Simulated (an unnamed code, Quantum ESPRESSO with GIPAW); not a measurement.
# From a shielding tensor to span, skew and asymmetry: 13C in KHCO3 (Kalicinite)

A GIPAW calculation (PBEsol, plane-wave PAW, Quantum ESPRESSO with GIPAW in a patched development version; no macroscopic shape term) gives this shielding tensor, in ppm and Cartesian axes, for one C site of KHCO3 (Kalicinite) (atom 17; CO3; site symmetry 1):

```
     34.13       12.82       15.00
     12.78      -47.05      -26.53
     15.73      -25.32       11.93
```

The cell is the P2_1/c form of a database entry, atoms relaxed, static and at 0 K.

To turn shieldings into shifts, lines fitted to measured solids are used. 13C: δ = (162.2 − σ), zero at TMS, fitted to 5 measured values, from C, Li2CO3, MgCO3, Na2CO3 and SiC, with a scatter of 0.85 ppm r.m.s. (this compound left out), on σ without the shape term. Kinds of site that fitted badly were split off after the misses were seen, so the scatter is that of the points kept.

**Task.** Find the isotropic shielding, the principal values, span and skew, and the reduced anisotropy and asymmetry, and turn them into shifts.

1. The isotropic value is a third of the trace: (34.13 − 47.05 + 11.93) / 3 = -0.3 ppm.

2. Line positions depend to first order on the symmetric part alone, (σ + σᵀ)/2. The antisymmetric part, at most 0.6 ppm here, drops out. Less the isotropic value, the symmetric part is

```
     34.46       12.80       15.36
     12.80      -46.72      -25.92
     15.36      -25.92       12.26
```

3. For this traceless matrix D, let p = tr(D²)/6 = 944.1 and q = det(D)/2 = -22038. With φ = arccos(q / p^(3/2)) / 3 = 46.48°, the eigenvalues are 2√p cos(φ + 120°·m): 42.3, 17.4 and -59.7. So σ11 = -60.1, σ22 = 17.1 and σ33 = 42.0 ppm.

4. Span Ω = σ33 − σ11 = 102.1 ppm. Skew κ = 3(σ_iso − σ22)/Ω = -0.51.

5. In the Haeberlen order, zz is the value farthest from σ_iso (-60.1), yy the nearest (17.1). The reduced anisotropy is σ_zz − σ_iso = -59.7 ppm and η = (σ_yy − σ_xx)/(σ_zz − σ_iso) = 0.42.

6. On the shift scale δ = (162.2 − σ): δ_iso = 162.6 ppm, δ11 = 222.3, δ22 = 145.1, δ33 = 120.3 ppm. From the shielding alone, a static powder pattern of a rigid site has its edges at δ11 and δ33 and its peak at δ22; dipolar coupling to nearby protons would widen it unless decoupled. The line's scatter, 0.85 ppm, is the least error to expect on δ_iso.

Measured cost of this study's runs, whether or not they are used above (PBEsol, KHCO3, 24 atoms, k-mesh 4×3×1, cutoff 55 Ry), all on 4 MPI ranks of Arm Neoverse V1, shared host:

| program | run | wall time |
| --- | --- | --- |
| Quantum ESPRESSO's pw.x | SCF | 3.6 min |
| Quantum ESPRESSO's gipaw.x | NMR shieldings | 20 min |

Each time is that of one step. Some steps read the files of earlier runs, which need not all be listed here.

[Banner, clock, file and message-heading lines were taken out of the pw.x and gipaw.x logs.]

[Logs are printed without paths, hosts, clocks, repeated set-up lines and the standing remarks that a program may print on its own settings, such as how far it seeks lower states.]

[Hosts, paths, dates, database ids (printed as entryN), source tags and the programs' standing remarks are cut or masked in the printed files.]

[This study's Quantum ESPRESSO runs used a patched development version (8.0dev).]
